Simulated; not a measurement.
# Meshes and cutoff for the phonons of RbCl (Fm-3m), part 2 of 3

How do the frequencies of RbCl (Fm-3m) move with q mesh, k mesh and cutoff?

DFT PBE, scalar-relativistic, plane waves, PAW.

So far, highest frequency on the path or at a solved wavevector (cm⁻¹): step 3 (response at finite wavevector) 161; step 4 (q mesh 2×2×2) 161. The relaxed cell has a = 6.698 Å (conventional setting).

The database entry behind the starting cell differs from later determinations by our own check (about 0.5 % short), so it need not match the best structure at ambient conditions.

**7. Comparing the runs**

Times are for 4 threads of Arm Neoverse V2, shared host. Results by setting:

```tsv
no.	q mesh	k-mesh	mean frequency (cm⁻¹)	zero-point energy per atom (meV)	lowest frequency on the path (cm⁻¹)	time	memory (GiB)
1	2×2×2	8×8×8	84.8	15.77	0	13 s	0.59
2	3×3×3	9×9×9	84.8	15.77	0	44 s	0.97
3	6×6×6	12×12×12	84.8	15.78	0	12 min	2.9
```

The phonon density of states has structure finer than the step of the table below, so its rows give means over 10 cm⁻¹, whole bins alone (the curve runs from 1 to 161 cm⁻¹). Peaks (cm⁻¹: height): 2×2×2, 8×8×8 55.0: 0.121, 77.0: 0.0859, 107.0: 0.129, 115.0: 0.0523; 3×3×3, 9×9×9 57.0: 0.128, 77.0: 0.0813, 105.0: 0.170, 115.0: 0.0462; 6×6×6, 12×12×12 57.0: 0.124, 77.0: 0.0851, 103.0: 0.180, 117.0: 0.0406.

The runs together. Table of phonon density of states by wavenumber; means over each step; values in 1/cm⁻¹/cell:

```tsv
wavenumber (cm⁻¹)	2×2×2, 8×8×8	3×3×3, 9×9×9	6×6×6, 12×12×12
10	8.2e-4	0.00166	0.00120
20	0.00396	0.00626	0.00539
30	0.0113	0.0143	0.0141
40	0.0359	0.0339	0.0360
50	0.0782	0.0656	0.0668
60	0.0798	0.0881	0.0862
70	0.0336	0.0335	0.0328
80	0.0486	0.0488	0.0497
90	0.0215	0.0133	0.0122
100	0.116	0.134	0.138
110	0.0769	0.0680	0.0628
120	0.0381	0.0334	0.0349
130	0.0269	0.0282	0.0294
140	0.0169	0.0185	0.0180
150	0.00924	0.00972	0.00951
```

The runs together, line C_V. Table of C_V by temperature; values in J/mol-atom/K:

```tsv
temperature (K)	2×2×2, 8×8×8	3×3×3, 9×9×9	6×6×6, 12×12×12
0	0	0	0
50	15.6	15.5	15.5
100	21.8	21.8	21.8
150	23.5	23.5	23.5
200	24.1	24.1	24.1
250	24.4	24.4	24.4
300	24.6	24.6	24.6
350	24.7	24.7	24.7
400	24.7	24.7	24.7
450	24.8	24.8	24.8
500	24.8	24.8	24.8
550	24.8	24.8	24.8
600	24.8	24.8	24.8
650	24.9	24.9	24.9
700	24.9	24.9	24.9
750	24.9	24.9	24.9
800	24.9	24.9	24.9
850	24.9	24.9	24.9
900	24.9	24.9	24.9
950	24.9	24.9	24.9
1000	24.9	24.9	24.9
```

**8. Another k mesh, k-mesh 2×2×2, q mesh 2×2×2**

The k mesh is changed to 2×2×2 on a small fixed q mesh, to find the coarsest that serves.

Contents of input.yaml:

```yaml
crystal:
  lattice:
    - [0.0, 3.349126005, 3.349126005]
    - [3.349126005, 0.0, 3.349126005]
    - [3.349126005, 3.349126005, 0.0]
  atoms:
    - { symbol: Rb, position: [0.0, 0.0, 0.0] }
    - { symbol: Cl, position: [0.5, 0.5, 0.5] }
kpoints:
  mp_grid: { grid: [2, 2, 2] }
hamiltonian:
  xc: pbe
scf:
  occupations: { method: fixed }
output:
  eigenvalues: true
phonons:
  method: dfpt
  dielectric: true
  rigid_motions: translations
  qmesh: [2, 2, 2]
  temperatures: { t_max: 1000, t_step: 50 }
  qpath:
    path:
      - [[0.0, 0.0, 0.0], [0.5, 0.0, 0.5], [0.625, 0.25, 0.625]]
      - [[0.375, 0.375, 0.75], [0.0, 0.0, 0.0], [0.5, 0.5, 0.5], [0.5, 0.25, 0.75], [0.5, 0.0, 0.5]]
    npoints: 10
```

Command:

```bash
$ dft run input.yaml --threads 4 --pin off --max-ram 7168MiB --backend cpu --events-out ev --progress --plain --runs-dir out
```

Numbers of over 12 decimals in the logs are rounded to 6 here.

What it wrote:

```text
[...]
Crystal: 2 atoms, lattice volume = 75.132 Å³
Basis set: ecut = 420 eV, 1459 PW (Γ), exchange–correlation on 64×64×64 points (8 copies of the dense FFT grid, shifted against one another)
Bands: 12, of which v1, the nominal top of the filled ones, is band 8 counted from 1 (7 counted from 0)
Symmetry: 48 space group operations
k-points: 4 of 8 (irreducible under 8 space group operations)
[...]
SCF iter   1: F=—  HF=-4350.726807 eV  |F-HF|=—  |Δ(HF+E_count)|=         —  Δρ=7.45e-4  dr2=8.63e-4  ethr=1.77e-3  ⟨swp⟩=5.5  Hψ=263  notcnv=0  defer=6
[...]
SCF iter   8: F=-4350.727196 eV  HF=-4350.727196 eV  |F-HF|=2.73e-12  |Δ(HF+E_count)|=  3.37e-11  Δρ=9.80e-8  dr2=5.11e-12  ethr=1.00e-12  ⟨swp⟩=6.8  Hψ=209  notcnv=0
SCF 1 converged in 8 iterations: F = -4350.727196 eV  dr2 = 5.11e-12
[...]
DFPT response loops at Γ: preconditioner auto → none (the input reference at scf.mixing.eps_inf says where Resta's filter doesn't serve); β = 0.50; Broyden in place of MSR1
── the response to a field inside a basis, on 4×4×4 k-points: an SCF that follows is theirs, and a resumed run solves both again ──
Bands: 9, of which v1, the nominal top of the filled ones, is band 8 counted from 1 (7 counted from 0)
k-points: 10 of 64 (irreducible under 12 space group operations)
[...]
Eigensolver: Dense (10 Hₖ)
SCF iter   1: F=—  HF=-4350.765123 eV  |F-HF|=—  |Δ(HF+E_count)|=         —  Δρ=8.18e-4  dr2=1.15e-3  ethr=1.00e-1
[...]
SCF iter   4: F=-4350.764783 eV  HF=-4350.764783 eV  |F-HF|=6.98e-8  |Δ(HF+E_count)|=   4.41e-6  Δρ=7.14e-6  dr2=4.36e-8  ethr=5.73e-8
SCF 1 converged in 4 iterations: F = -4350.764783 eV  dr2 = 4.36e-8
[...]
WARN: field response: ε∞ stands inside a basis, on 4×4×4 points; the force constants stand on the 2×2×2 k-mesh, whose period is 10.59 times the interband length at k = (0.0000, 0.0000, 0.0000), direct gap 4.809 eV, under 14: take them and everything formed from them as unconverged, and compare with a denser kpoints.mp_grid
[...]
SCF converged after 8 iterations
Free energy (F): -4350.727196 eV
[...]
Internal energy: -4350.727196 eV  (E = F + TS)
E sigma→0 (E₀):  -4350.727196 eV
Fermi energy:    0.706334 eV
[...]
--- Band table (eV) ---
  k-point 0: bands = [... 4 lower, -7.4454, 0.7063, 0.7063, 0.7063, 5.5157, 8.6154, 8.6154, 8.6154]
  k-point 1: bands = [... 4 lower, -7.4279, -0.0834, 0.4109, 0.4109, 8.2456, 8.4646, 10.6262, 10.6262]
  k-point 2: bands = [... 4 lower, -7.5275, 0.3810, 0.6010, 0.6010, 6.9110, 8.4977, 10.1057, 10.5865]
  k-point 3: bands = [... 4 lower, -7.5275, 0.3810, 0.6010, 0.6010, 6.9110, 8.4977, 10.1057, 10.5865]
--- Phonons (Γ-DFPT): 2 representative perturbations + reference, on 4 of 8 k-points (Σ response iterations 6) ---
  k mesh reduced under 8 symmetry operations, with k and −k counted as one. Each operation leaves every solved perturbation unchanged. A smaller set is not considered because the run solves the response to a homogeneous field
  ASR residual: 1.793e-4 → 0.000e0 eV/Å²; symmetrization residual: 1.938e-6 eV/Å²
  ASR residual per site (eV/Å²): 1.05e-4 1.79e-4
  Γ frequencies (cm⁻¹): 0.00 0.00 0.00 96.13 96.13 96.13
  ε∞ (high-frequency dielectric tensor):
        2.279873     0.000000     0.000000
        0.000000     2.279873    -0.000000
        0.000000    -0.000000     2.279873
  ε⁰ (static dielectric tensor: ions relaxed, cell fixed):
        6.126715     0.000000     0.000000
        0.000000     6.126715     0.000000
        0.000000     0.000000     6.126715
  ε⁰ − ε∞ (ionic part):
        3.846842     0.000000     0.000000
        0.000000     3.846842     0.000000
        0.000000     0.000000     3.846842
  softest optical mode at Γ: 96.13 cm⁻¹; the repairs (sum rule, projections) moved no ω² at Γ by more than (1.21 cm⁻¹)²
  Born effective charges Z* (e; rows j = field, columns β = displacement):
    site 0:
         1.16624    0.00000    0.00000
         0.00000    1.16624   -0.00000
         0.00000    0.00000    1.16624
    site 1:
        -1.16624   -0.00000   -0.00000
        -0.00000   -1.16624    0.00000
        -0.00000   -0.00000   -1.16624
  Z* charge neutrality: 1.826e-3 e pre-enforcement
  solved inside a basis spanned on kpoints, on 4×4×4 k-points, its susceptibility summed on 6×6×6: ε∞ is read to err by 4.3e-3, Z* by 4.7e-2 e (field_mesh: kpoints solves on kpoints); Z* is corrected for what the basis lacks
  optical modes at Γ without the LO–TO term, one row a degenerate level:
      ω (cm⁻¹)  modes    IR ((D/Å)²/amu)
         96.13      3             3.7569
  optical modes at Γ + LO–TO along q̂ = [1.0000, 0.0000, 0.0000]:
      ω (cm⁻¹)  modes    IR ((D/Å)²/amu)
         96.13      2             2.5046
        157.59      1             1.2523
  optical modes at Γ + LO–TO along q̂ = [0.0000, 1.0000, 0.0000]:
      ω (cm⁻¹)  modes    IR ((D/Å)²/amu)
         96.13      2             2.5046
        157.59      1             1.2523
  optical modes at Γ + LO–TO along q̂ = [0.0000, 0.0000, 1.0000]:
      ω (cm⁻¹)  modes    IR ((D/Å)²/amu)
         96.13      2             2.5046
        157.59      1             1.2523
--- Phonons (arbitrary-q DFPT): 3 irreducible q on the 2×2×2 mesh ---
[...]
interpolated dispersion: 63 rows × 6 modes
[...]
```

Wall time 4.9 s (4 threads of Arm Neoverse V2, shared host); peak memory 0.41 GiB; 16 s of CPU time.

The run finished; it serves as a test, and its numbers are not taken as the result.

**9. Another k mesh, k-mesh 4×4×4, q mesh 2×2×2**

The k mesh is changed to 4×4×4 on a small fixed q mesh, to find the coarsest that serves.

input.yaml: that of step 8 with these lines changed.

```diff
@@ -9,3 +9,3 @@
 kpoints:
-  mp_grid: { grid: [2, 2, 2] }
+  mp_grid: { grid: [4, 4, 4] }
 hamiltonian:
```

What it wrote:

```text
[...]
Crystal: 2 atoms, lattice volume = 75.132 Å³
Basis set: ecut = 420 eV, 1459 PW (Γ), exchange–correlation on 64×64×64 points (8 copies of the dense FFT grid, shifted against one another)
Bands: 12, of which v1, the nominal top of the filled ones, is band 8 counted from 1 (7 counted from 0)
Symmetry: 48 space group operations
k-points: 13 of 64 (irreducible under 8 space group operations, time reversal used)
[...]
SCF iter   1: F=—  HF=-4350.764708 eV  |F-HF|=—  |Δ(HF+E_count)|=         —  Δρ=1.37e-4  dr2=1.34e-5  ethr=1.77e-3  ⟨swp⟩=5.8  Hψ=875  notcnv=0  defer=24
[...]
SCF iter   8: F=-4350.765009 eV  HF=-4350.765009 eV  |F-HF|=3.09e-11  |Δ(HF+E_count)|=  2.26e-10  Δρ=2.01e-7  dr2=4.13e-11  ethr=1.00e-12  ⟨swp⟩=8.4  Hψ=1133  notcnv=0
SCF 1 converged in 8 iterations: F = -4350.765009 eV  dr2 = 4.13e-11
[...]
Bands: 9, of which v1, the nominal top of the filled ones, is band 8 counted from 1 (7 counted from 0)
k-points: 10 of 64 (irreducible under 12 space group operations)
[...]
Eigensolver: Dense (10 Hₖ)
SCF iter   1: F=—  HF=-4350.764140 eV  |F-HF|=—  |Δ(HF+E_count)|=         —  Δρ=3.45e-5  dr2=1.44e-7  ethr=1.00e-1
[...]
SCF iter   2: F=-4350.764141 eV  HF=-4350.764141 eV  |F-HF|=1.72e-7  |Δ(HF+E_count)|=   4.95e-7  Δρ=1.79e-5  dr2=3.30e-8  ethr=8.99e-10
SCF 1 converged in 2 iterations: F = -4350.764141 eV  dr2 = 3.30e-8
[...]
SCF converged after 8 iterations
Free energy (F): -4350.765009 eV
[...]
Internal energy: -4350.765009 eV  (E = F + TS)
E sigma→0 (E₀):  -4350.765009 eV
Fermi energy:    0.664237 eV
[...]
--- Band table (eV; the first three rows and the last of 13) ---
  k-point 0: bands = [... 4 lower, -7.4343, 0.6642, 0.6642, 0.6642, 5.4995, 8.6090, 8.6090, 8.6090]
  k-point 1: bands = [... 4 lower, -7.4266, 0.2290, 0.5126, 0.5126, 6.7024, 8.3629, 9.3233, 9.3233]
  k-point 2: bands = [... 4 lower, -7.4193, -0.1201, 0.3706, 0.3706, 8.2277, 8.4445, 10.6233, 10.6233]
  k-point 12: bands = [... 4 lower, -7.4277, 0.2704, 0.4282, 0.4282, 8.2501, 8.2501, 9.7327, 9.7864]
[...]
ASR residual: 2.574e-4 → 0.000e0 eV/Å²; symmetrization residual: 1.942e-6 eV/Å²
  ASR residual per site (eV/Å²): 2.46e-4 2.57e-4
  Γ frequencies (cm⁻¹): 0.00 0.00 0.00 101.67 101.67 101.67
  ε∞ (high-frequency dielectric tensor):
        2.279903    -0.000000     0.000000
       -0.000000     2.279903     0.000000
        0.000000     0.000000     2.279903
  ε⁰ (static dielectric tensor: ions relaxed, cell fixed):
        5.719479     0.000000    -0.000000
        0.000000     5.719479    -0.000000
       -0.000000    -0.000000     5.719479
  ε⁰ − ε∞ (ionic part):
        3.439576     0.000000    -0.000000
        0.000000     3.439576    -0.000000
       -0.000000    -0.000000     3.439576
[...]
Born effective charges Z* (e; rows j = field, columns β = displacement):
    site 0:
         1.16630    0.00000    0.00000
         0.00000    1.16630    0.00000
        -0.00000   -0.00000    1.16630
    site 1:
        -1.16630   -0.00000   -0.00000
        -0.00000   -1.16630   -0.00000
         0.00000    0.00000   -1.16630
  Z* charge neutrality: 1.771e-3 e pre-enforcement
[...]
optical modes at Γ without the LO–TO term, one row a degenerate level:
      ω (cm⁻¹)  modes    IR ((D/Å)²/amu)
        101.67      3             3.7573
  optical modes at Γ + LO–TO along q̂ = [1.0000, 0.0000, 0.0000]:
      ω (cm⁻¹)  modes    IR ((D/Å)²/amu)
        101.67      2             2.5049
        161.03      1             1.2524
  optical modes at Γ + LO–TO along q̂ = [0.0000, 1.0000, 0.0000]:
      ω (cm⁻¹)  modes    IR ((D/Å)²/amu)
        101.67      2             2.5049
        161.03      1             1.2524
  optical modes at Γ + LO–TO along q̂ = [0.0000, 0.0000, 1.0000]:
      ω (cm⁻¹)  modes    IR ((D/Å)²/amu)
        101.67      2             2.5049
        161.03      1             1.2524
--- Phonons (arbitrary-q DFPT): 3 irreducible q on the 2×2×2 mesh ---
[...]
interpolated dispersion: 63 rows × 6 modes
[...]
```

Run time: 6.9 s. Hardware: 4 threads; peak memory 0.45 GiB.

The run finished; it serves as a test, and its numbers are not taken as the result.

**10. Another k mesh, k-mesh 6×6×6, q mesh 2×2×2**

The k mesh is changed to 6×6×6 on a small fixed q mesh, to find the coarsest that serves.

input.yaml: that of step 9 with these lines changed.

```diff
@@ -9,3 +9,3 @@
 kpoints:
-  mp_grid: { grid: [4, 4, 4] }
+  mp_grid: { grid: [6, 6, 6] }
 hamiltonian:
```

What it wrote:

```text
[...]
Crystal: 2 atoms, lattice volume = 75.132 Å³
Basis set: ecut = 420 eV, 1459 PW (Γ), exchange–correlation on 64×64×64 points (8 copies of the dense FFT grid, shifted against one another)
Bands: 12, of which v1, the nominal top of the filled ones, is band 8 counted from 1 (7 counted from 0)
Symmetry: 48 space group operations
k-points: 30 of 216 (irreducible under 8 space group operations, time reversal used)
[...]
optical modes at Γ + LO–TO along q̂ = [0.0000, 1.0000, 0.0000]:
      ω (cm⁻¹)  modes    IR ((D/Å)²/amu)
        101.68      2             2.5042
        161.03      1             1.2521
  optical modes at Γ + LO–TO along q̂ = [0.0000, 0.0000, 1.0000]:
      ω (cm⁻¹)  modes    IR ((D/Å)²/amu)
        101.68      2             2.5042
        161.03      1             1.2521
--- Phonons (arbitrary-q DFPT): 3 irreducible q on the 2×2×2 mesh ---
[...]
interpolated dispersion: 63 rows × 6 modes
[...]
[key lines of the parts left out:]
SCF converged after 6 iterations
Free energy (F): -4350.765099 eV
Fermi energy:    0.664041 eV
```

Elapsed: 8.2 s, on 4 threads; peak memory 0.48 GiB; 30 s of CPU time.

The highest optical mode at the zone centre (no LO-TO term) is 101.7 cm⁻¹, +0.0 cm⁻¹ against the base run.

**11. Another k mesh, q mesh 2×2×2**

The k mesh is changed to 8×8×8 on a small fixed q mesh, to find the coarsest that serves.

input.yaml: that of step 10 with these lines changed.

```diff
@@ -9,3 +9,3 @@
 kpoints:
-  mp_grid: { grid: [6, 6, 6] }
+  mp_grid: { grid: [8, 8, 8] }
 hamiltonian:
```

What it wrote:

```text
[...]
Crystal: 2 atoms, lattice volume = 75.132 Å³
Basis set: ecut = 420 eV, 1459 PW (Γ), exchange–correlation on 64×64×64 points (8 copies of the dense FFT grid, shifted against one another)
Bands: 12, of which v1, the nominal top of the filled ones, is band 8 counted from 1 (7 counted from 0)
Symmetry: 48 space group operations
k-points: 59 of 512 (irreducible under 8 space group operations, time reversal used)
[...]
optical modes at Γ + LO–TO along q̂ = [0.0000, 1.0000, 0.0000]:
      ω (cm⁻¹)  modes    IR ((D/Å)²/amu)
        101.68      2             2.5042
        161.02      1             1.2521
  optical modes at Γ + LO–TO along q̂ = [0.0000, 0.0000, 1.0000]:
      ω (cm⁻¹)  modes    IR ((D/Å)²/amu)
        101.68      2             2.5042
        161.02      1             1.2521
--- Phonons (arbitrary-q DFPT): 3 irreducible q on the 2×2×2 mesh ---
[...]
interpolated dispersion: 63 rows × 6 modes
[...]
[key lines of the parts left out:]
SCF converged after 6 iterations
Free energy (F): -4350.765100 eV
Fermi energy:    0.664042 eV
```

It took 15 s on 4 threads; peak memory 0.61 GiB; 57 s of CPU time.

The highest optical mode at the zone centre (no LO-TO term) is 101.7 cm⁻¹, +0.0 cm⁻¹ against the base run.

**12. Another k mesh, k-mesh 12×12×12, q mesh 2×2×2**

The k mesh is changed to 12×12×12 on a small fixed q mesh, to find the coarsest that serves.

input.yaml: that of step 11 with these lines changed.

```diff
@@ -9,3 +9,3 @@
 kpoints:
-  mp_grid: { grid: [8, 8, 8] }
+  mp_grid: { grid: [12, 12, 12] }
 hamiltonian:
```

What it wrote:

```text
[...]
Crystal: 2 atoms, lattice volume = 75.132 Å³
Basis set: ecut = 420 eV, 1459 PW (Γ), exchange–correlation on 64×64×64 points (8 copies of the dense FFT grid, shifted against one another)
Bands: 12, of which v1, the nominal top of the filled ones, is band 8 counted from 1 (7 counted from 0)
Symmetry: 48 space group operations
k-points: 163 of 1728 (irreducible under 8 space group operations, time reversal used)
[...]
optical modes at Γ + LO–TO along q̂ = [0.0000, 1.0000, 0.0000]:
      ω (cm⁻¹)  modes    IR ((D/Å)²/amu)
        101.68      2             2.5042
        161.02      1             1.2521
  optical modes at Γ + LO–TO along q̂ = [0.0000, 0.0000, 1.0000]:
      ω (cm⁻¹)  modes    IR ((D/Å)²/amu)
        101.68      2             2.5042
        161.02      1             1.2521
--- Phonons (arbitrary-q DFPT): 3 irreducible q on the 2×2×2 mesh ---
[...]
interpolated dispersion: 63 rows × 6 modes
[...]
[key lines of the parts left out:]
SCF converged after 6 iterations
Free energy (F): -4350.765100 eV
Fermi energy:    0.664044 eV
```

The job ended after 41 s (4 threads; peak memory 1.1 GiB; 2.7 min of CPU time).

The highest optical mode at the zone centre (no LO-TO term) is 101.7 cm⁻¹, +0.0 cm⁻¹ against the base run.

**13. The series together**

Times are for 4 threads of Arm Neoverse V2, shared host. The series side by side:

```tsv
no.	k-mesh	lowest mode on the q mesh (acoustic modes at Γ apart) (cm⁻¹)	highest frequency on the path or at a solved wavevector (cm⁻¹)	time	memory (GiB)
1	6×6×6	42.15	161	8.2 s	0.48
2	8×8×8	42.15	161	15 s	0.61
3	12×12×12	42.15	161	41 s	1.1
```

The runs together. The phonon density of states by wavenumber; read off at these points; values in 1/cm⁻¹/cell:

```tsv
wavenumber (cm⁻¹)	6×6×6	8×8×8 = 12×12×12
1.0	1.0e-5	1.0e-5
5.0	1.3e-4	1.3e-4
9.0	4.2e-4	4.2e-4
13.0	0.00149	0.00149
19.0	0.00344	0.00344
23.0	0.0053	0.0053
27.0	0.00801	0.00801
31.0	0.0121	0.0121
35.0	0.0175	0.0175
39.0	0.0275	0.0275
45.0	0.0609	0.0609
49.0	0.0704	0.0704
53.0	0.0876	0.0876
55.0	0.121	0.121
57.0	0.107	0.107
61.0	0.0811	0.0812
65.0	0.0171	0.0171
71.0	0.0395	0.0395
75.0	0.0577	0.0577
77.0	0.0859	0.0859
79.0	0.0552	0.0552
83.0	0.0245	0.0245
87.0	0.0137	0.0137
91.0	0.00578	0.00578
97.0	0.107	0.107
101.0	0.127	0.127
105.0	0.125	0.125
107.0	0.129	0.129
109.0	0.0927	0.0927
113.0	0.0132	0.0132
115.0	0.0522	0.0522
117.0	0.0515	0.0515
123.0	0.0300	0.0300
127.0	0.0276	0.0276
131.0	0.0266	0.0266
135.0	0.0248	0.0248
139.0	0.0171	0.0171
143.0	0.0137	0.0137
149.0	0.00988	0.00988
153.0	0.0076	0.0076
157.0	0.00497	0.00497
161.0	1.4e-4	1.4e-4
```

The runs together, line C_V. C_V, 6×6×6 = 8×8×8 = 12×12×12 against temperature:

```tsv
temperature (K)	C_V, 6×6×6 = 8×8×8 = 12×12×12 (J/mol-atom/K)
0	0
50	15.6
100	21.8
150	23.5
200	24.1
250	24.4
300	24.6
350	24.7
400	24.7
450	24.8
500	24.8
550	24.8
600	24.8
650	24.9
700	24.9
750	24.9
800	24.9
850	24.9
900	24.9
950	24.9
1000	24.9
```

(Part 2 of 3 ends here.)

[Logs are printed without paths, hosts, clocks, repeated set-up lines and the standing remarks that a program may print on its own settings, such as how far it seeks lower states.]

[Hosts, paths, dates, database ids (printed as entryN), source tags and the programs' standing remarks are cut or masked in the printed files.]
